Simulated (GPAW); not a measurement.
# Calculated records

## K K-edge XANES of KNiF3 (Pm-3m)

Symmetry: Pm-3m, No. 221, cubic system. Conventional cell: a = 4.000 Å, b = 4.000 Å, c = 4.000 Å, α = 90.00°, β = 90.00°, γ = 90.00°. Nearest to Ni lie 6 F at 2.00 Å. K has 12 F at 2.83 Å nearest. F has 2 Ni at 2.00 Å and 4 K at 2.83 Å nearest. Farther neighbours and most contacts between anions are not listed.

```xyz
10
Lattice="4.0000 4.0000 0.0000 0.0000 4.0000 4.0000 4.0000 0.0000 4.0000" Properties=species:S:1:pos:R:3 pbc="T T T"
Ni    2.0000    2.0000    2.0000
Ni    6.0000    6.0000    6.0000
K     0.0000    0.0000    0.0000
K     4.0000    4.0000    4.0000
F     2.0000    0.0000    2.0000
F     2.0000    4.0000    2.0000
F     0.0000    2.0000    2.0000
F     4.0000    2.0000    2.0000
F     2.0000    2.0000    0.0000
F     2.0000    2.0000    4.0000
```

| Item | Value |
| --- | --- |
| method | X-ray absorption from dipole matrix elements to empty bands, plane-wave PAW LDA+U (and 1 further level or step) |
| program | GPAW 26.7.0 |
| settings of one run | Hubbard u Ni: 5 eV, absorber element K, edge K, core hole FCH, cutoff 500 eV, 4×4×4 k-mesh, smearing width 0.02 eV, collinear spin, charge keyword 0 e, hole distance 5.657 Å, k mesh spectrum 5×5×5, empty bands 89, core width tabulated 0.74 eV, starting moments 2 -2 0 0 0 0 0 0 0 0 μB |
| cost | 6 runs, 7.5 min in all on 4 MPI ranks of Intel Xeon Platinum 8488C (Sapphire Rapids), shared host (the runs of this entry) |
| notes | The database entry behind the starting cell differs from later determinations by our own check (about 0.35 % short). The holes are only 5.7 Å apart, so the shape is probably not converged with cell size; no larger cell was run here. The mesh is coarse (0.27 Å⁻¹ between points), so small maxima may be mesh ripples. The structure is a published determination, not relaxed. |
| absorber and edge | K K, atom 3 of the ground-state input (counted from 1) |
| surroundings | 12 F at 2.83 Å (cuboctahedral, site symmetry m-3m) |
| highest intensity below 24 eV | 8.6 eV above the zero, height 2.43 |
| photon energy of the zero (spin-polarised hole, raw) | 3592.3 eV (LDA puts this hole about 11 eV below PBE, itself good to a few eV) |

The K K edge of atom 3, with 12 F at 2.83 Å (cuboctahedral, site symmetry m-3m), has its highest intensity of the first 24 eV at 8.6 eV above the zero, near 3601 eV in photon energy (LDA puts this hole about 11 eV below PBE, itself good to a few eV), 2.4 times the mean level of the first 20 eV (Gaussian full width 0.9 eV up to 4 eV, rising linearly to 3.5 eV at 25 eV). With each curve scaled to its own mean, the area from −2 to 6 eV with the hole is 4.0 against 1.9, and the centre of weight from −1 to 20 eV moves by -1.8 eV: the hole pulls the absorber's empty states down.

[Logs are printed without paths, hosts, clocks, repeated set-up lines and the standing remarks that a program may print on its own settings, such as how far it seeks lower states.]

[Hosts, paths, dates, database ids (printed as entryN), source tags and the programs' standing remarks are cut or masked in the printed files.]

[Lists of maxima count a maximum above −3 eV only where it reaches 4 % of the highest in the window and stands out from its surroundings by 2 % of it (1.5 % where it reaches 55 %); shoulders and weaker maxima are passed over, and of the rest the first, up to two pre-edge ones and the few strongest are named.]
